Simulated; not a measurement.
**BaTiO3 (Pm-3m): the gap under strain at three levels**

Wanted: gap changes of BaTiO3 (Pm-3m) under several strains (per length; ions relaxed at each).

Main program and level: unnamed code; a semilocal functional, HSE06 and G0W0, plane waves, PAW.

Report form: the programs' logs are mostly left out.

### Step 1. The starting structure

Symmetry: Pm-3m, No. 221, cubic system. The conventional cell has a = 4.006 Å, b = 4.006 Å, c = 4.006 Å, α = 90.00°, β = 90.00°, γ = 90.00°. Nearest to Ba lie 12 O at 2.83 Å. Ti has 6 O at 2.00 Å nearest. Nearest to O lie 2 Ti at 2.00 Å and 4 Ba at 2.83 Å. Farther neighbours and most contacts between anions are not listed.

Structure file:

```cif
data_structure
_symmetry_space_group_name_H-M 'P 1'
_symmetry_Int_Tables_number 1
_cell_length_a 4.0060
_cell_length_b 4.0060
_cell_length_c 4.0060
_cell_angle_alpha 90.000
_cell_angle_beta 90.000
_cell_angle_gamma 90.000
_cell_volume 64.29
loop_
_atom_site_label
_atom_site_type_symbol
_atom_site_fract_x
_atom_site_fract_y
_atom_site_fract_z
_atom_site_occupancy
Ba1 Ba 0.50000 0.50000 0.50000 1
Ti2 Ti 0.00000 0.00000 0.00000 1
O3 O 0.50000 0.00000 0.00000 1
O4 O 0.00000 0.50000 0.00000 1
O5 O 0.00000 0.00000 0.50000 1
```

The cell is from the Crystallography Open Database; the positions were relaxed with PBE. Spin-orbit coupling is left out unless a step names it.

### Step 2. Unstrained: PBE

This step: DFT, PBE, plane waves, PAW; PAW set soft_1.

input.yaml

```yaml
crystal:
  lattice:
    - [4.006, 0.0, 0.0]
    - [0.0, 4.006, 0.0]
    - [0.0, 0.0, 4.006]
  atoms:
    - { symbol: Ba, position: [0.5, 0.5, 0.5] }
    - { symbol: Ti, position: [0.0, 0.0, 0.0] }
    - { symbol: O, position: [0.5, 0.0, 0.0] }
    - { symbol: O, position: [0.0, 0.5, 0.0] }
    - { symbol: O, position: [0.0, 0.0, 0.5] }
kpoints:
  mp_grid: { grid: [6, 6, 6] }
  band_path:
    path: [[0.0, 0.0, 0.0], [0.0, 0.5, 0.0], [0.5, 0.5, 0.0], [0.5, 0.5, 0.5]]
    npoints: 1
hamiltonian:
  xc: pbe
  pseudopotentials: { kind: paw, paw: { folder: soft_1 } }
scf:
  occupations: { method: fermi_dirac, width: 0.02 }
  n_extra_bands: 5
output:
  eigenvalues: true
  write_density: true
  write_potential: true
  elf: true
  volumetric_format: npy
```

The run is started by

```console
dft run input.yaml --threads 3 --pin off --max-ram 92160MiB --backend cuda --events-out ev --progress --plain --runs-dir out --devices 1 --max-vram 13GiB
```

Elapsed: 5.3 s, on 1 × NVIDIA H100 80GB HBM3 (shared by 6 runs) with 3 threads of AMD EPYC 7R13 (Zen 3), shared host; peak memory 0.92 GiB; 4.2 s of CPU time.

This step gave:

```yaml
gap: 1.809 eV
valence_top_at: R
conduction_bottom_at: Γ
least_direct_gap: 1.912 eV
```

The gap is indirect, with the least direct gap 0.10 eV higher.

### Step 3. Unstrained: G0W0

Now the one-shot GW correction: screening in the RPA, then the self-energy of the levels asked for. This step takes PAW set soft_1 files.

This step: G0W0 on PBE, plane waves, PAW; PAW set soft_1.

input.yaml, the sections that differ from step 2:

```yaml
kpoints:
  mp_grid: { grid: [4, 4, 4] }
scf:
  occupations: { method: fixed }
gw:
  n_empty_bands: 241
  ecut_chi: 140
  qp_bands: [v2, c2]
  qp_kpoints: band_edges
  screening: { model: contour_deformation }
# crystal, hamiltonian: as in step 2
# output: removed
```

Elapsed: 11 s, on 1 × NVIDIA H100 80GB HBM3 (shared by 6 runs) with 3 threads; peak memory 1.2 GiB.

Numbers from this step:

```yaml
bands_summed: 261
rpa_eps_infinity_on_this_mesh_eigenvalues: 7.005, 7.005, 7.005
plane_waves_in_the_screening_matrix: 251
q_points_in_the_mesh: 64
g0w0_gap_on_the_mesh: 3.152 eV
k_of_the_valence_top: -0.5, -0.5, -0.5
k_of_the_conduction_bottom: 0, 0, 0
starting_gap_on_the_mesh: 1.791 eV
z_at_the_valence_top: 0.7060
z_at_the_conduction_bottom: 0.7257
least_direct_g0w0_gap_on_the_computed_points: 3.262 eV
```

The gap on the mesh goes from 1.79 eV to 3.15 eV, a correction of +1.36 eV. Between the two edge states, bare exchange in place of the xc potential would open the gap by 12.73 eV, and correlation takes back 11.37 eV.

### Step 4. Unstrained: HSE06

The screened hybrid is the usual rung above semilocal functionals: a quarter of exact exchange, cut off beyond a few ångström.

This step: DFT, HSE06, plane waves, PAW; PAW set soft_1.

Edit input.yaml of step 3 so:

```diff
@@ -13,4 +13,7 @@
   mp_grid: { grid: [4, 4, 4] }
+  band_path:
+    path: [[0.0, 0.0, 0.0], [0.0, 0.5, 0.0], [0.5, 0.5, 0.0], [0.5, 0.5, 0.5]]
+    npoints: 1
 hamiltonian:
-  xc: pbe
+  xc: hse06
   pseudopotentials: { kind: paw, paw: { folder: soft_1 } }
@@ -18,7 +21,4 @@
   occupations: { method: fixed }
-gw:
-  n_empty_bands: 241
-  ecut_chi: 140
-  qp_bands: [v2, c2]
-  qp_kpoints: band_edges
-  screening: { model: contour_deformation }
+  n_extra_bands: 5
+output:
+  eigenvalues: true
```

Elapsed: 14 s, on 1 × NVIDIA H100 80GB HBM3 (shared by 6 runs) with 3 threads; peak memory 1.1 GiB.

Numbers from this step:

```yaml
gap: 3.186 eV
valence_top_at: R
conduction_bottom_at: Γ
least_direct_gap: 3.272 eV
exact_exchange_fraction: 0.25
```

The gap stands +1.38 eV against PBE.

### Step 5. Hydrostatic -1.0 %: PBE

This step: DFT, PBE, plane waves, PAW; PAW set soft_1.

The cell differs from the one that the last finished run ended in (a 4.006 → 3.966 Å, b 4.006 → 3.966 Å, c 4.006 → 3.966 Å).

input.yaml

```yaml
crystal:
  lattice:
    - [3.96594, 0.0, 0.0]
    - [0.0, 3.96594, 0.0]
    - [0.0, 0.0, 3.96594]
  atoms:
    - { symbol: Ba, position: [0.5, 0.5, 0.5] }
    - { symbol: Ti, position: [0.0, 0.0, 0.0] }
    - { symbol: O, position: [0.5, 0.0, 0.0] }
    - { symbol: O, position: [0.0, 0.5, 0.0] }
    - { symbol: O, position: [0.0, 0.0, 0.5] }
kpoints:
  mp_grid: { grid: [6, 6, 6] }
  band_path:
    path: [[0.0, 0.0, 0.0], [0.0, 0.5, 0.0], [0.5, 0.5, 0.0], [0.5, 0.5, 0.5]]
    npoints: 1
hamiltonian:
  xc: pbe
  pseudopotentials: { kind: paw, paw: { folder: soft_1 } }
scf:
  occupations: { method: fermi_dirac, width: 0.02 }
  n_extra_bands: 5
output:
  eigenvalues: true
  write_density: true
  write_potential: true
  elf: true
  volumetric_format: npy
```

It took 6.8 s on 1 × NVIDIA H100 80GB HBM3 (shared by 6 runs) with 3 threads; peak memory 0.92 GiB; 4.2 s of CPU time.

This step gave:

```
gap                  : 1.873 eV
valence top at       : R
conduction bottom at : Γ
least direct gap     : 1.943 eV
```

The gap is indirect, with the least direct gap 0.07 eV higher.

### Step 6. Hydrostatic -1.0 %: G0W0

This step: G0W0 on PBE, plane waves, PAW; PAW set soft_1.

input.yaml, the sections that differ from step 5:

```yaml
kpoints:
  mp_grid: { grid: [4, 4, 4] }
scf:
  occupations: { method: fixed }
gw:
  n_empty_bands: 241
  ecut_chi: 140
  qp_bands: [v2, c2]
  qp_kpoints: band_edges
  screening: { model: contour_deformation }
# crystal, hamiltonian: as in step 5
# output: removed
```

The job ended after 11 s (1 × NVIDIA H100 80GB HBM3 (shared by 6 runs) with 3 threads; peak memory 1.2 GiB; 12 s of CPU time).

This step gave:

```yaml
bands_summed: 261
rpa_eps_infinity_on_this_mesh_eigenvalues: 6.948, 6.948, 6.948
plane_waves_in_the_screening_matrix: 251
g0w0_gap_on_the_mesh: 3.247 eV
k_of_the_valence_top: -0.5, -0.5, -0.5
k_of_the_conduction_bottom: 0, 0, 0
starting_gap_on_the_mesh: 1.856 eV
least_direct_g0w0_gap_on_the_computed_points: 3.322 eV
```

The gap on the mesh goes from 1.86 eV to 3.25 eV, a correction of +1.39 eV. Between the two edge states, bare exchange in place of the xc potential would open the gap by 12.71 eV, and correlation takes back 11.31 eV.

### Step 7. Hydrostatic -1.0 %: HSE06

This step: DFT, HSE06, plane waves, PAW; PAW set soft_1.

Edit input.yaml of step 6 so:

```diff
@@ -13,4 +13,7 @@
   mp_grid: { grid: [4, 4, 4] }
+  band_path:
+    path: [[0.0, 0.0, 0.0], [0.0, 0.5, 0.0], [0.5, 0.5, 0.0], [0.5, 0.5, 0.5]]
+    npoints: 1
 hamiltonian:
-  xc: pbe
+  xc: hse06
   pseudopotentials: { kind: paw, paw: { folder: soft_1 } }
@@ -18,7 +21,4 @@
   occupations: { method: fixed }
-gw:
-  n_empty_bands: 241
-  ecut_chi: 140
-  qp_bands: [v2, c2]
-  qp_kpoints: band_edges
-  screening: { model: contour_deformation }
+  n_extra_bands: 5
+output:
+  eigenvalues: true
```

It took 14 s on 1 × NVIDIA H100 80GB HBM3 (shared by 6 runs) with 3 threads; peak memory 1.1 GiB; 15 s of CPU time.

This step gave:

```yaml
gap: 3.269 eV
valence_top_at: R
conduction_bottom_at: Γ
least_direct_gap: 3.322 eV
```

The gap stands +1.40 eV against PBE.

### Step 8. Hydrostatic -0.5 %: PBE

This step: DFT, PBE, plane waves, PAW; PAW set soft_1.

The cell differs from the one that the last finished run ended in (a 3.966 → 3.986 Å, b 3.966 → 3.986 Å, c 3.966 → 3.986 Å).

Edit input.yaml of step 7 so:

```diff
@@ -2,5 +2,5 @@
   lattice:
-    - [3.96594, 0.0, 0.0]
-    - [0.0, 3.96594, 0.0]
-    - [0.0, 0.0, 3.96594]
+    - [3.98597, 0.0, 0.0]
+    - [0.0, 3.98597, 0.0]
+    - [0.0, 0.0, 3.98597]
   atoms:
@@ -12,3 +12,3 @@
 kpoints:
-  mp_grid: { grid: [4, 4, 4] }
+  mp_grid: { grid: [6, 6, 6] }
   band_path:
@@ -17,6 +17,6 @@
 hamiltonian:
-  xc: hse06
+  xc: pbe
   pseudopotentials: { kind: paw, paw: { folder: soft_1 } }
 scf:
-  occupations: { method: fixed }
+  occupations: { method: fermi_dirac, width: 0.02 }
   n_extra_bands: 5
```

Elapsed: 7.5 s, on 1 × NVIDIA H100 80GB HBM3 (shared by 6 runs) with 3 threads; peak memory 0.92 GiB; 3.2 s of CPU time.

This step gave:

```
gap                  : 1.840 eV
valence top at       : R
conduction bottom at : Γ
least direct gap     : 1.928 eV
```

The gap is indirect, with the least direct gap 0.09 eV higher.

### Step 9. Hydrostatic -0.5 %: G0W0

This step: G0W0 on PBE, plane waves, PAW; PAW set soft_1.

input.yaml, the sections that differ from step 8:

```yaml
kpoints:
  mp_grid: { grid: [4, 4, 4] }
scf:
  occupations: { method: fixed }
gw:
  n_empty_bands: 241
  ecut_chi: 140
  qp_bands: [v2, c2]
  qp_kpoints: band_edges
  screening: { model: contour_deformation }
# crystal, hamiltonian: as in step 8
# output: removed
```

Wall time 15 s (1 × NVIDIA H100 80GB HBM3 (shared by 6 runs) with 3 threads); peak memory 1.2 GiB.

Numbers from this step:

| Property | Result |
| --- | --- |
| bands summed | 261 |
| RPA ε∞ on this mesh (eigenvalues) | 6.975, 6.975, 6.975 |
| plane waves in the screening matrix | 251 |
| G0W0 gap on the mesh | 3.200 eV |
| k of the valence top | -0.5, -0.5, -0.5 |
| k of the conduction bottom | 0, 0, 0 |
| starting gap on the mesh | 1.823 eV |
| least direct G0W0 gap on the computed points | 3.293 eV |

The gap on the mesh goes from 1.82 eV to 3.20 eV, a correction of +1.38 eV. Between the two edge states, bare exchange in place of the xc potential would open the gap by 12.72 eV, and correlation takes back 11.34 eV.

### Step 10. Hydrostatic -0.5 %: HSE06

This step: DFT, HSE06, plane waves, PAW; PAW set soft_1.

Edit input.yaml of step 9 so:

```diff
@@ -13,4 +13,7 @@
   mp_grid: { grid: [4, 4, 4] }
+  band_path:
+    path: [[0.0, 0.0, 0.0], [0.0, 0.5, 0.0], [0.5, 0.5, 0.0], [0.5, 0.5, 0.5]]
+    npoints: 1
 hamiltonian:
-  xc: pbe
+  xc: hse06
   pseudopotentials: { kind: paw, paw: { folder: soft_1 } }
@@ -18,7 +21,4 @@
   occupations: { method: fixed }
-gw:
-  n_empty_bands: 241
-  ecut_chi: 140
-  qp_bands: [v2, c2]
-  qp_kpoints: band_edges
-  screening: { model: contour_deformation }
+  n_extra_bands: 5
+output:
+  eigenvalues: true
```

It took 18 s on 1 × NVIDIA H100 80GB HBM3 (shared by 6 runs) with 3 threads; peak memory 1.1 GiB; 18 s of CPU time.

Numbers from this step:

```
gap                  : 3.227 eV
valence top at       : R
conduction bottom at : Γ
least direct gap     : 3.297 eV
```

The gap stands +1.39 eV against PBE.

### Step 11. Uniaxial along z -1.5 %: PBE

This step: DFT, PBE, plane waves, PAW; PAW set soft_1.

The cell differs from the one that the last finished run ended in (a 3.986 → 4.006 Å, b 3.986 → 4.006 Å, c 3.986 → 3.946 Å).

Edit input.yaml of step 10 so:

```diff
@@ -2,5 +2,5 @@
   lattice:
-    - [3.98597, 0.0, 0.0]
-    - [0.0, 3.98597, 0.0]
-    - [0.0, 0.0, 3.98597]
+    - [4.006, 0.0, 0.0]
+    - [0.0, 4.006, 0.0]
+    - [0.0, 0.0, 3.94591]
   atoms:
@@ -12,3 +12,3 @@
 kpoints:
-  mp_grid: { grid: [4, 4, 4] }
+  mp_grid: { grid: [6, 6, 6] }
   band_path:
@@ -17,6 +17,6 @@
 hamiltonian:
-  xc: hse06
+  xc: pbe
   pseudopotentials: { kind: paw, paw: { folder: soft_1 } }
 scf:
-  occupations: { method: fixed }
+  occupations: { method: fermi_dirac, width: 0.02 }
   n_extra_bands: 5
```

Elapsed: 6.6 s, on 1 × NVIDIA H100 80GB HBM3 (shared by 6 runs) with 3 threads; peak memory 0.91 GiB.

This step gave:

- gap: 1.809 eV
- valence top at: R
- conduction bottom at: Γ
- least direct gap: 1.898 eV

The gap is indirect, with the least direct gap 0.09 eV higher.

### Step 12. Uniaxial along z -1.5 %: G0W0

This step: G0W0 on PBE, plane waves, PAW; PAW set soft_1.

input.yaml, the sections that differ from step 11:

```yaml
kpoints:
  mp_grid: { grid: [4, 4, 4] }
scf:
  occupations: { method: fixed }
gw:
  n_empty_bands: 241
  ecut_chi: 140
  qp_bands: [v2, c2]
  qp_kpoints: band_edges
  screening: { model: contour_deformation }
# crystal, hamiltonian: as in step 11
# output: removed
```

Run time: 16 s. Hardware: 1 × NVIDIA H100 80GB HBM3 (shared by 6 runs) with 3 threads; peak memory 1.3 GiB; 21 s of CPU time.

Numbers from this step:

```yaml
bands_summed: 261
rpa_eps_infinity_on_this_mesh_eigenvalues: 6.941, 6.941, 7.042
plane_waves_in_the_screening_matrix: 251
g0w0_gap_on_the_mesh: 3.163 eV
k_of_the_valence_top: -0.5, -0.5, -0.5
k_of_the_conduction_bottom: 0, 0, 0
starting_gap_on_the_mesh: 1.791 eV
least_direct_g0w0_gap_on_the_computed_points: 3.260 eV
```

The gap on the mesh goes from 1.79 eV to 3.16 eV, a correction of +1.37 eV. Between the two edge states, bare exchange in place of the xc potential would open the gap by 12.71 eV, and correlation takes back 11.34 eV.

### Step 13. Uniaxial along z -1.5 %: HSE06

This step: DFT, HSE06, plane waves, PAW; PAW set soft_1.

Edit input.yaml of step 12 so:

```diff
@@ -13,4 +13,7 @@
   mp_grid: { grid: [4, 4, 4] }
+  band_path:
+    path: [[0.0, 0.0, 0.0], [0.0, 0.5, 0.0], [0.5, 0.5, 0.0], [0.5, 0.5, 0.5]]
+    npoints: 1
 hamiltonian:
-  xc: pbe
+  xc: hse06
   pseudopotentials: { kind: paw, paw: { folder: soft_1 } }
@@ -18,7 +21,8 @@
   occupations: { method: fixed }
-gw:
-  n_empty_bands: 241
-  ecut_chi: 140
-  qp_bands: [v2, c2]
-  qp_kpoints: band_edges
-  screening: { model: contour_deformation }
+  n_extra_bands: 5
+output:
+  eigenvalues: true
+  write_density: true
+  write_potential: true
+  elf: true
+  volumetric_format: npy
```

Elapsed: 20 s, on 1 × NVIDIA H100 80GB HBM3 (shared by 6 runs) with 3 threads; peak memory 1.2 GiB; 25 s of CPU time.

Numbers from this step:

```yaml
gap: 3.200 eV
valence_top_at: R
conduction_bottom_at: Γ
least_direct_gap: 3.281 eV
```

The gap stands +1.39 eV against PBE.

### Step 14. Biaxial in xy -1.5 %: PBE

This step: DFT, PBE, plane waves, PAW; PAW set soft_1.

The cell differs from the one that the last finished run ended in (a 4.006 → 3.946 Å, b 4.006 → 3.946 Å, c 3.946 → 4.006 Å).

input.yaml

```yaml
crystal:
  lattice:
    - [3.94591, 0.0, 0.0]
    - [0.0, 3.94591, 0.0]
    - [0.0, 0.0, 4.006]
  atoms:
    - { symbol: Ba, position: [0.5, 0.5, 0.5] }
    - { symbol: Ti, position: [0.0, 0.0, 0.0] }
    - { symbol: O, position: [0.5, 0.0, 0.0] }
    - { symbol: O, position: [0.0, 0.5, 0.0] }
    - { symbol: O, position: [0.0, 0.0, 0.5] }
kpoints:
  mp_grid: { grid: [6, 6, 6] }
  band_path:
    path: [[0.0, 0.0, 0.0], [0.0, 0.5, 0.0], [0.5, 0.5, 0.0], [0.5, 0.5, 0.5]]
    npoints: 1
hamiltonian:
  xc: pbe
  pseudopotentials: { kind: paw, paw: { folder: soft_1 } }
scf:
  occupations: { method: fermi_dirac, width: 0.02 }
  n_extra_bands: 5
output:
  eigenvalues: true
```

It took 7.9 s on 1 × NVIDIA H100 80GB HBM3 (shared by 6 runs) with 3 threads; peak memory 0.92 GiB; 4 s of CPU time.

Numbers from this step:

- gap: 1.839 eV
- valence top at: R
- conduction bottom at: Γ
- least direct gap: 1.927 eV

The gap is indirect, with the least direct gap 0.09 eV higher.

### Step 15. Biaxial in xy -1.5 %: G0W0

This step: G0W0 on PBE, plane waves, PAW; PAW set soft_1.

input.yaml, the sections that differ from step 14:

```yaml
kpoints:
  mp_grid: { grid: [4, 4, 4] }
scf:
  occupations: { method: fixed }
gw:
  n_empty_bands: 241
  ecut_chi: 140
  qp_bands: [v2, c2]
  qp_kpoints: band_edges
  screening: { model: contour_deformation }
# crystal, hamiltonian: as in step 14
# output: removed
```

Elapsed: 19 s, on 1 × NVIDIA H100 80GB HBM3 (shared by 6 runs) with 3 threads; peak memory 1.3 GiB; 26 s of CPU time.

Numbers from this step:

* bands summed: 261
* RPA ε∞ on this mesh (eigenvalues): 6.878, 6.983, 6.983
* plane waves in the screening matrix: 251
* G0W0 gap on the mesh: 3.209 eV
* k of the valence top: -0.5, -0.5, -0.5
* k of the conduction bottom: 0, 0, 0
* starting gap on the mesh: 1.821 eV
* least direct G0W0 gap on the computed points: 3.305 eV

The gap on the mesh goes from 1.82 eV to 3.21 eV, a correction of +1.39 eV. Between the two edge states, bare exchange in place of the xc potential would open the gap by 12.71 eV, and correlation takes back 11.32 eV.

[end of part 1 of 2]

[Paths, hosts, dates, memory and timing lines, banners, echoed tables and standing remarks are left out of the program output.]

[Logs are printed without paths, hosts, clocks, repeated set-up lines and the standing remarks that a program may print on its own settings, such as how far it seeks lower states.]

[Runs of the session that timed out or met a known fault of the program may be left out.]

[Cells called generated may have been cut or substituted from an entry of the Crystallography Open Database or the Materials Project.]

[Hosts, paths, dates, database ids (printed as entryN), source tags and the programs' standing remarks are cut or masked in the printed files.]
